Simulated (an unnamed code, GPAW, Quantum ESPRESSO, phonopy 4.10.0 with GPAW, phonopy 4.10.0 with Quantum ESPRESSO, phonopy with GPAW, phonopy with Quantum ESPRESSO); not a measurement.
# ZrB2 (P6/mmm): what a setting does to phonons from forces

Wanted: convergence of finite-displacement phonons of ZrB2 (P6/mmm).

Program: Quantum ESPRESSO 7.5. Level of theory: DFT LDA, scalar-relativistic, plane waves, JTH PAW pseudopotentials (first level). Results are calculated unless marked as measured.

This is a report of a sequence of runs, with most program output left out.

### Step 1. The starting structure

The structure is hexagonal, space group P6/mmm (No. 191). Conventional cell: a = 3.170 Å, b = 3.170 Å, c = 3.533 Å, α = 90.00°, β = 90.00°, γ = 120.00°. Nearest to Zr lie 12 B at 2.54 Å. Nearest to B lie 3 B at 1.83 Å and 6 Zr at 2.54 Å. Farther neighbours are not listed.

### Step 2. A first look

A cheap run with smearing and empty bands tells whether the crystal has a gap, which sets the smearing width and the k meshes later on.

This step: DFT LDA, scalar-relativistic, plane waves, PAW; PAW set soft_1 (unnamed code).

Contents of input.yaml:

```yaml
crystal:
  lattice:
    - [3.17, 0.0, 0.0]
    - [-1.585, 2.74530053, 0.0]
    - [0.0, 0.0, 3.533]
  atoms:
    - { symbol: Zr, position: [0.0, 0.0, 0.0] }
    - { symbol: B, position: [0.3333333333, 0.6666666667, 0.5] }
    - { symbol: B, position: [0.6666666667, 0.3333333333, 0.5] }
kpoints:
  mp_grid: { grid: [6, 6, 6] }
hamiltonian:
  xc: lda
  pseudopotentials: { kind: paw, paw: { folder: soft_1 }, xc_functional: pbe }
scf:
  occupations: { method: gaussian, width: 0.1 }
output:
  forces: true
  stress: true
  eigenvalues: true
```

Command:

```sh
dft run input.yaml --threads 4 --pin off --max-ram 9216MiB --backend cpu --events-out ev --progress --plain --runs-dir out
```

Elapsed: 0.94 s, on 4 threads of Arm Neoverse V2, shared host; peak memory 0.26 GiB; 1.6 s of CPU time.

Worked out from the results:

* pressure: -8.539 GPa
* volume per atom: 10.25 Å³
* gap on the k-mesh: 0 eV

No gap opens on this mesh, so smearing is kept; the start stands at -8.5 GPa.

### Step 3. The level's own cell, Quantum ESPRESSO LDA

A level has its own equilibrium cell, which is sought here; levels that aren't relaxed below take the first one's cell. Plane waves with JTH PAW potentials: the basis doesn't move with the atoms and converges with the cutoff.

This step: DFT LDA, scalar-relativistic, plane waves, JTH PAW pseudopotentials (Quantum ESPRESSO 7.5).

Contents of relax.py:

```python
import os
import numpy as np
from ase.io import read, write
from ase.calculators.espresso import Espresso, EspressoProfile
from ase.constraints import FixSymmetry
from ase.optimize import BFGS
from ase.filters import FrechetCellFilter

def calculator(label):
    return Espresso(profile=EspressoProfile(command='mpirun -n 4 pw.x -nk 4', pseudo_dir=os.path.abspath('pseudo')), directory=label,
                    pseudopotentials={'Zr': 'Zr.upf', 'B': 'B.upf'}, kpts=(15, 15, 12),
                    input_data=dict(ecutwfc=54.0, ecutrho=270.0, occupations='smearing', smearing='fd', degauss=0.00735, conv_thr=1e-10,
                                    mixing_beta=0.7, electron_maxstep=200, tprnfor=True, tstress=True))

atoms = read('POSCAR')
atoms.set_constraint(FixSymmetry(atoms, symprec=1e-3))
atoms.calc = calculator('relax')
opt = BFGS(FrechetCellFilter(atoms), trajectory='relax.traj')
if not opt.run(fmax=0.002, steps=80):
    raise RuntimeError('relaxation not converged')
print('cell', atoms.cell.cellpar().round(4), 'volume per atom', round(atoms.get_volume() / len(atoms), 4))
```

Contents of POSCAR:

```
Zr B 
 1.0000000000000000
     3.1699999999999999    0.0000000000000000    0.0000000000000000
    -1.5850000000000000    2.7453005300000002    0.0000000000000000
     0.0000000000000000    0.0000000000000000    3.5329999999999999
 Zr  B  
   1   2
Direct
  0.0000000000000000  0.0000000000000000  0.0000000000000000
  0.3333333333000000  0.6666666667000001  0.5000000000000000
  0.6666666667000000  0.3333333333000000  0.5000000000000000
```

Command:

```sh
python relax.py
```

The steps of the relaxation:

| step | energy less that of the first step (eV) | volume (Å³) |
| --- | --- | --- |
| 1 | 0.0000 | 30.75 |
| 2 | -0.0125 | 30.50 |
| 3 | -0.0317 | 29.61 |
| 4 | -0.0317 | 29.64 |
| 5 | -0.0317 | 29.64 |
| 6 | -0.0317 | 29.64 |
| 7 | -0.0317 | 29.64 |

```
conventional cell, symmetrised  before  after  change
                         a (Å)   3.170  3.132  -1.2 %
                         b (Å)   3.170  3.132  -1.2 %
                         c (Å)   3.533  3.488  -1.3 %
              volume (Å³/atom)   10.25   9.88  -3.6 %
```

The relaxed structure:

```cif
data_structure
_symmetry_space_group_name_H-M 'P 1'
_symmetry_Int_Tables_number 1
_cell_length_a 3.1322
_cell_length_b 3.1322
_cell_length_c 3.4883
_cell_angle_alpha 90.000
_cell_angle_beta 90.000
_cell_angle_gamma 120.000
_cell_volume 29.64
loop_
_atom_site_label
_atom_site_type_symbol
_atom_site_fract_x
_atom_site_fract_y
_atom_site_fract_z
_atom_site_occupancy
Zr1 Zr 0.00000 0.00000 0.00000 1
B2 B 0.33333 0.66667 0.50000 1
B3 B 0.66667 0.33333 0.50000 1
```

Numbers from this step:

```
volume per atom : 9.879 Å³
```

The cutoff is raised for this step, since the stress converges more slowly than the forces and a low one would shrink the cell.

### Step 4. Displaced cells, Quantum ESPRESSO LDA (own cell)

At the zone centre all cells move alike, so single atoms of the unit cell are moved, by 0.02 Å along the few directions that symmetry leaves unlike. A plane-wave run of another program serves as the yardstick of the series.

Contents of forces.py:

```python
import os
import numpy as np
from ase.io import read, write
from ase.calculators.espresso import Espresso, EspressoProfile
from glob import glob

def calculator(label):
    return Espresso(profile=EspressoProfile(command='mpirun -n 4 pw.x -nk 4', pseudo_dir=os.path.abspath('pseudo')), directory=label,
                    pseudopotentials={'Zr': 'Zr.upf', 'B': 'B.upf'}, kpts=(15, 15, 12),
                    input_data=dict(ecutwfc=40.0, ecutrho=200.0, occupations='smearing', smearing='fd', degauss=0.00735, conv_thr=1e-10,
                                    mixing_beta=0.7, electron_maxstep=200, tprnfor=True, tstress=False))

forces = []
for name in sorted(glob('POSCAR-*')):
    atoms = read(name, format='vasp')
    atoms.calc = calculator(name.replace('POSCAR', 'disp'))
    forces.append(atoms.get_forces())
    print(name, 'energy', round(atoms.get_potential_energy(), 6), 'eV  largest force', round(float(abs(forces[-1]).max()), 5), 'eV/A', flush=True)
np.save('forces.npy', np.array(forces))
```

Contents of POSCAR:

```
Zr B 
 1.0000000000000000
     3.1322125028572096    0.0000000000000000    0.0000000000000000
    -1.5661062764286056    2.7125755830918252    0.0000000000000000
     0.0000000000000000    0.0000000000000000    3.4882754999999999
 Zr  B  
   1   2
Direct
  0.0000000000000000  0.0000000000000000  0.0000000000000000
  0.3333333333333333  0.6666666666666666  0.5000000000000000
  0.6666666666666666  0.3333333333333333  0.5000000000000000
```

Contents of displace.py:

```python
import phonopy
from phonopy.interface.calculator import read_crystal_structure, write_supercells_with_displacements

cell, info = read_crystal_structure('POSCAR', interface_mode='vasp')
ph = phonopy.Phonopy(cell, supercell_matrix=[1, 1, 1], primitive_matrix='P')
ph.generate_displacements(distance=0.02)
write_supercells_with_displacements('vasp', ph.supercell, ph.supercells_with_displacements)
ph.save('phonopy_disp.yaml')
print(len(ph.supercells_with_displacements), 'displaced supercells of', len(ph.supercell), 'atoms')
```

Command:

```sh
python displace.py
python forces.py
```

The largest force components lie between 0.22 and 0.23 eV/Å. The forces are taken at 40 Ry, well under the cutoff of the relaxation, so they carry a larger basis error.

### Step 5. From forces to phonons, Quantum ESPRESSO LDA (own cell)

Forces over shifts give the constants, symmetry fills in the rest, and the drift of the forces is removed so that the acoustic modes vanish at Γ.

Contents of phonons.py:

```python
import numpy as np
import phonopy

ph = phonopy.load('phonopy_disp.yaml', produce_fc=False, is_nac=False)
f = np.load('forces.npy')
ph.forces = f - f.mean(axis=1, keepdims=True)
ph.produce_force_constants()
ph.symmetrize_force_constants()
ph.run_qpoints([[0, 0, 0]])
print('THz', np.round(ph.qpoints.frequencies[0], 3))
ph.set_irreps([0, 0, 0], degeneracy_tolerance=0.05)
ph.show_irreps()
```

Command:

```sh
python phonons.py
```

Numbers from this step:

- highest optical zone-centre mode (no LO-TO term): 796.0 cm⁻¹
- lowest optical zone-centre mode: 468.5 cm⁻¹

No LO-TO term; unit eigenvectors of the mass-weighted matrix. The modes at Γ (shares of kinetic energy by element, %):

```csv
mode,frequency (cm⁻¹),Zr %,B %
1,0.0,81,19
2,0.0,81,19
3,0.0,81,19
4,468.5,19,81
5,468.5,19,81
6,489.5,19,81
7,579.6,0,100
8,796.0,0,100
9,796.0,0,100
```

Displacements in mode 5 (468.5 cm⁻¹), the largest set to 1:
```
Zr1 -0.24  0.00  0.00
B2   1.00  0.00  0.00
B3   1.00  0.00  0.00
```

Displacements in mode 6 (489.5 cm⁻¹), the largest set to 1:
```
Zr1  0.00  0.00 -0.24
B2   0.00  0.00  1.00
B3   0.00  0.00  1.00
```

The lowest optical mode at Γ lies at 469 cm⁻¹.

### Step 6. Forces on displaced atoms, cutoff 800 eV

The cutoff sets the plane-wave basis or, with atomic orbitals, the real-space grid on which the energy ripples as atoms move; second derivatives magnify both errors, so it is scanned. Plane waves don't move with the atoms and converge with the cutoff; the PAW setups add fixed atomic parts.

This step: DFT LDA, scalar-relativistic, plane waves, GPAW PAW setups (GPAW 26.7.0).

Contents of forces.py:

```python
import os
import numpy as np
from ase.io import read, write
from gpaw import GPAW, PW, FermiDirac
from glob import glob
from ase.parallel import parprint, world

def calculator(label):
    return GPAW(mode=PW(800), xc='LDA', kpts={'size': (15, 15, 12), 'gamma': True}, occupations=FermiDirac(0.1),
                convergence={'forces': 1e-4, 'density': 1e-7}, maxiter=200, txt=label + '.txt')

forces = []
for name in sorted(glob('POSCAR-*')):
    atoms = read(name, format='vasp')
    atoms.calc = calculator(name.replace('POSCAR', 'disp'))
    forces.append(atoms.get_forces())
    parprint(name, 'energy', round(atoms.get_potential_energy(), 6), 'eV  largest force', round(float(abs(forces[-1]).max()), 5), 'eV/A', flush=True)
if world.rank == 0:
    np.save('forces.npy', np.array(forces))
```

POSCAR is that of step 4.

displace.py is that of step 4.

Command:

```sh
python displace.py
mpirun -n 4 gpaw python forces.py
```

The largest force component is 0.22 eV/Å.

### Step 7. From forces to phonons, cutoff 800 eV

phonons.py is that of step 5.

Command:

```sh
python phonons.py
```

The highest optical mode goes from 796.0 cm⁻¹ in the first run to 797.0 cm⁻¹ in the same cell.

### Step 8. Side by side: Quantum ESPRESSO LDA JTH PAW 40 (own cell) and GPAW LDA 800

Modes are matched by rank at each shared wavevector, so modes of unlike symmetry can be paired where their order differs.

Numbers from this step:

* root-mean-square difference: 2.87 cm⁻¹
* largest difference: 5.47 cm⁻¹

Mode numbers are those of the first run; the acoustic modes at Γ are left out. Frequencies side by side, by row:

| q (reciprocal lattice) | mode | Quantum ESPRESSO LDA JTH PAW 40 (own cell) (cm⁻¹) | GPAW LDA 800 (cm⁻¹) |
| --- | --- | --- | --- |
| 0 0 0 | 4 | 468.5 | 466.1 |
| 0 0 0 | 5 | 468.5 | 466.1 |
| 0 0 0 | 6 | 489.5 | 484.1 |
| 0 0 0 | 7 | 579.6 | 577.2 |
| 0 0 0 | 8 | 796 | 797 |
| 0 0 0 | 9 | 796 | 797 |

The largest difference on the solved modes is 5.5 cm⁻¹, 0.69 % of the first level's highest frequency, between 490 and 484 cm⁻¹ as paired by rank.

### Step 9. Displaced cells, cutoff 200 eV

forces.py, as its differences from that of step 6:

```diff
@@ -8,3 +8,3 @@
 def calculator(label):
-    return GPAW(mode=PW(800), xc='LDA', kpts={'size': (15, 15, 12), 'gamma': True}, occupations=FermiDirac(0.1),
+    return GPAW(mode=PW(200), xc='LDA', kpts={'size': (15, 15, 12), 'gamma': True}, occupations=FermiDirac(0.1),
                 convergence={'forces': 1e-4, 'density': 1e-7}, maxiter=200, txt=label + '.txt')
```

POSCAR is that of step 6.

displace.py is that of step 6.

Command:

```sh
python displace.py
mpirun -n 4 gpaw python forces.py
```

The largest force components lie between 0.23 and 0.27 eV/Å.

### Step 10. Force constants by phonopy, cutoff 200 eV

phonons.py is that of step 7.

Command:

```sh
python phonons.py
```

The highest optical mode goes from 796 cm⁻¹ in the first run to 925 cm⁻¹ in the same cell.

### Step 11. The two compared: Quantum ESPRESSO LDA JTH PAW 40 (own cell) and GPAW LDA 200

Modes are paired by rank here, not by symmetry.

Numbers from this step:

| Property | Result |
| --- | --- |
| root-mean-square difference | 74.99 cm⁻¹ |
| largest difference | 129.4 cm⁻¹ |

Mode numbers are those of the first run; the acoustic modes at Γ are left out. Frequencies side by side, by row:

| q (reciprocal lattice) | mode | Quantum ESPRESSO LDA JTH PAW 40 (own cell) (cm⁻¹) | GPAW LDA 200 (cm⁻¹) |
| --- | --- | --- | --- |
| 0 0 0 | 4 | 468.5 | 469.7 |
| 0 0 0 | 5 | 468.5 | 469.7 |
| 0 0 0 | 6 | 489.5 | 489.7 |
| 0 0 0 | 7 | 579.6 | 563.8 |
| 0 0 0 | 8 | 796 | 925.4 |
| 0 0 0 | 9 | 796 | 925.4 |

The largest difference on the solved modes is 129.4 cm⁻¹, 16 % of the first level's highest frequency, between 796 and 925 cm⁻¹ as paired by rank.

### Step 12. Displaced cells, cutoff 300 eV

forces.py, as its differences from that of step 9:

```diff
@@ -8,3 +8,3 @@
 def calculator(label):
-    return GPAW(mode=PW(200), xc='LDA', kpts={'size': (15, 15, 12), 'gamma': True}, occupations=FermiDirac(0.1),
+    return GPAW(mode=PW(300), xc='LDA', kpts={'size': (15, 15, 12), 'gamma': True}, occupations=FermiDirac(0.1),
                 convergence={'forces': 1e-4, 'density': 1e-7}, maxiter=200, txt=label + '.txt')
```

POSCAR is that of step 9.

displace.py is that of step 9.

Command:

```sh
python displace.py
mpirun -n 4 gpaw python forces.py
```

The largest force components lie between 0.20 and 0.23 eV/Å.

### Step 13. Force constants by phonopy, cutoff 300 eV

phonons.py is that of step 10.

Command:

```sh
python phonons.py
```

The highest optical mode goes from 796 cm⁻¹ in the first run to 766 cm⁻¹ in the same cell.

### Step 14. Side by side: Quantum ESPRESSO LDA JTH PAW 40 (own cell) and GPAW LDA 300

Numbers from this step:

- root-mean-square difference: 17.43 cm⁻¹
- largest difference: 30.12 cm⁻¹

Mode numbers are those of the first run; the acoustic modes at Γ are left out. Frequencies side by side, by row:

| q (reciprocal lattice) | mode | Quantum ESPRESSO LDA JTH PAW 40 (own cell) (cm⁻¹) | GPAW LDA 300 (cm⁻¹) |
| --- | --- | --- | --- |
| 0 0 0 | 4 | 468.5 | 467.8 |
| 0 0 0 | 5 | 468.5 | 467.8 |
| 0 0 0 | 6 | 489.5 | 489.5 |
| 0 0 0 | 7 | 579.6 | 582.4 |
| 0 0 0 | 8 | 796 | 765.9 |
| 0 0 0 | 9 | 796 | 765.9 |

The largest difference on the solved modes is 30.1 cm⁻¹, 3.8 % of the first level's highest frequency, between 796 and 766 cm⁻¹ as paired by rank.

### Step 15. Forces on displaced atoms, cutoff 400 eV

forces.py, as its differences from that of step 12:

```diff
@@ -8,3 +8,3 @@
 def calculator(label):
-    return GPAW(mode=PW(300), xc='LDA', kpts={'size': (15, 15, 12), 'gamma': True}, occupations=FermiDirac(0.1),
+    return GPAW(mode=PW(400), xc='LDA', kpts={'size': (15, 15, 12), 'gamma': True}, occupations=FermiDirac(0.1),
                 convergence={'forces': 1e-4, 'density': 1e-7}, maxiter=200, txt=label + '.txt')
```

POSCAR is that of step 12.

displace.py is that of step 12.

Command:

```sh
python displace.py
mpirun -n 4 gpaw python forces.py
```

The largest force component is 0.22 eV/Å.

### Step 16. From forces to phonons, cutoff 400 eV

phonons.py is that of step 13.

Command:

```sh
python phonons.py
```

The highest optical mode goes from 796 cm⁻¹ in the first run to 800 cm⁻¹ in the same cell.

### Step 17. Side by side: Quantum ESPRESSO LDA JTH PAW 40 (own cell) and GPAW LDA 400

Numbers from this step:

* root-mean-square difference: 4.47 cm⁻¹
* largest difference: 7.23 cm⁻¹

Mode numbers are those of the first run; the acoustic modes at Γ are left out. Frequencies side by side, by row:

```
q (reciprocal lattice)  mode  Quantum ESPRESSO LDA JTH PAW 40 (own cell) (cm⁻¹)  GPAW LDA 400 (cm⁻¹)
                 0 0 0     4                                              468.5                465.2
                 0 0 0     5                                              468.5                465.2
                 0 0 0     6                                              489.5                482.3
                 0 0 0     7                                              579.6                575.4
                 0 0 0     8                                                796                799.7
                 0 0 0     9                                                796                799.7
```

The largest difference on the solved modes is 7.2 cm⁻¹, 0.91 % of the first level's highest frequency, between 490 and 482 cm⁻¹ as paired by rank.

### Step 18. Forces on displaced atoms, cutoff 550 eV

forces.py, as its differences from that of step 15:

```diff
@@ -8,3 +8,3 @@
 def calculator(label):
-    return GPAW(mode=PW(400), xc='LDA', kpts={'size': (15, 15, 12), 'gamma': True}, occupations=FermiDirac(0.1),
+    return GPAW(mode=PW(550), xc='LDA', kpts={'size': (15, 15, 12), 'gamma': True}, occupations=FermiDirac(0.1),
                 convergence={'forces': 1e-4, 'density': 1e-7}, maxiter=200, txt=label + '.txt')
```

POSCAR is that of step 15.

displace.py is that of step 15.

Command:

```sh
python displace.py
mpirun -n 4 gpaw python forces.py
```

The largest force component is 0.22 eV/Å.

### Step 19. From forces to phonons, cutoff 550 eV

phonons.py is that of step 16.

Command:

```sh
python phonons.py
```

The highest optical mode goes from 796.0 cm⁻¹ in the first run to 796.7 cm⁻¹ in the same cell.

### Step 20. The two compared: Quantum ESPRESSO LDA JTH PAW 40 (own cell) and GPAW LDA 550

Worked out from the results:

- root-mean-square difference: 2.84 cm⁻¹
- largest difference: 5.51 cm⁻¹

Mode numbers are those of the first run; the acoustic modes at Γ are left out. Frequencies side by side, by row:

```csv
q (reciprocal lattice),mode,Quantum ESPRESSO LDA JTH PAW 40 (own cell) (cm⁻¹),GPAW LDA 550 (cm⁻¹)
0 0 0,4,468.5,466.2
0 0 0,5,468.5,466.2
0 0 0,6,489.5,484
0 0 0,7,579.6,577.2
0 0 0,8,796,796.7
0 0 0,9,796,796.7
```

The largest difference on the solved modes is 5.5 cm⁻¹, 0.69 % of the first level's highest frequency, between 490 and 484 cm⁻¹ as paired by rank.

### Step 21. All levels side by side

Results are set side by side.

Optical modes at the zone centre, no LO-TO term. Levels:

```
                                     level  volume (Å³/atom)  highest (cm⁻¹)  median (cm⁻¹)  lowest optical (cm⁻¹)  imaginary modes
Quantum ESPRESSO LDA JTH PAW 40 (own cell)             9.879             796          534.6                  468.5                0
                              GPAW LDA 800             9.879             797          530.6                  466.1                0
                              GPAW LDA 200             9.879           925.4          526.7                  469.7                0
                              GPAW LDA 300             9.879           765.9          535.9                  467.8                0
                              GPAW LDA 400             9.879           799.7          528.8                  465.2                0
                              GPAW LDA 550             9.879           796.7          530.6                  466.2                0
```

The highest mode spans 765.9 to 925.4 cm⁻¹ over the rows.

### Step 22. What came out

```yaml
space_group_after_relaxation: P6/mmm
highest_and_lowest_optical_mode_quantum_espresso_lda_jth_paw_40_own_cell: 796 and 468 cm⁻¹
highest_and_lowest_optical_mode_gpaw_lda_800: 797 and 466 cm⁻¹
highest_and_lowest_optical_mode_gpaw_lda_200: 925 and 470 cm⁻¹
highest_and_lowest_optical_mode_gpaw_lda_300: 766 and 468 cm⁻¹
highest_and_lowest_optical_mode_gpaw_lda_400: 800 and 465 cm⁻¹
highest_and_lowest_optical_mode_gpaw_lda_550: 797 and 466 cm⁻¹
highest_optical_zone_centre_mode_no_lo_to_term_first_level: 796.0 cm⁻¹
```

What this shows: Beside GPAW LDA 800, GPAW LDA 400 and GPAW LDA 550 hold all modes within the tolerance of 8 cm⁻¹, while GPAW LDA 200 moves one by 128.4 cm⁻¹. Against the plane-wave reference GPAW LDA 800 misses by 0.36 % of its highest frequency (root mean square), an offset that the series doesn't resolve (program, basis, potentials). With Quantum ESPRESSO LDA the optical modes of ZrB2 at the zone centre run from 469 to 796 cm⁻¹, so it is stable at Γ. No row of the table has an imaginary mode at the zone centre; other wavevectors were not solved. All members share one cell. These are harmonic frequencies at zero temperature: anharmonic shifts and linewidths and thermal expansion are left out. In a metal the frequencies hang on the k mesh and the smearing, most of all near Kohn anomalies. The unnamed code's run uses PAW files made for PBE under another functional. The electrons are smeared by 0.1 eV in the forces, which acts like an electron temperature; in a metal or semimetal, modes can move by several per cent with it and with the k mesh.

[Host names and launcher messages were left out of these logs when they were recorded.]

[Logs are printed without paths, hosts, clocks, repeated set-up lines and the standing remarks that a program may print on its own settings, such as how far it seeks lower states.]

[Hosts, paths, dates, database ids (printed as entryN), source tags and the programs' standing remarks are cut or masked in the printed files.]
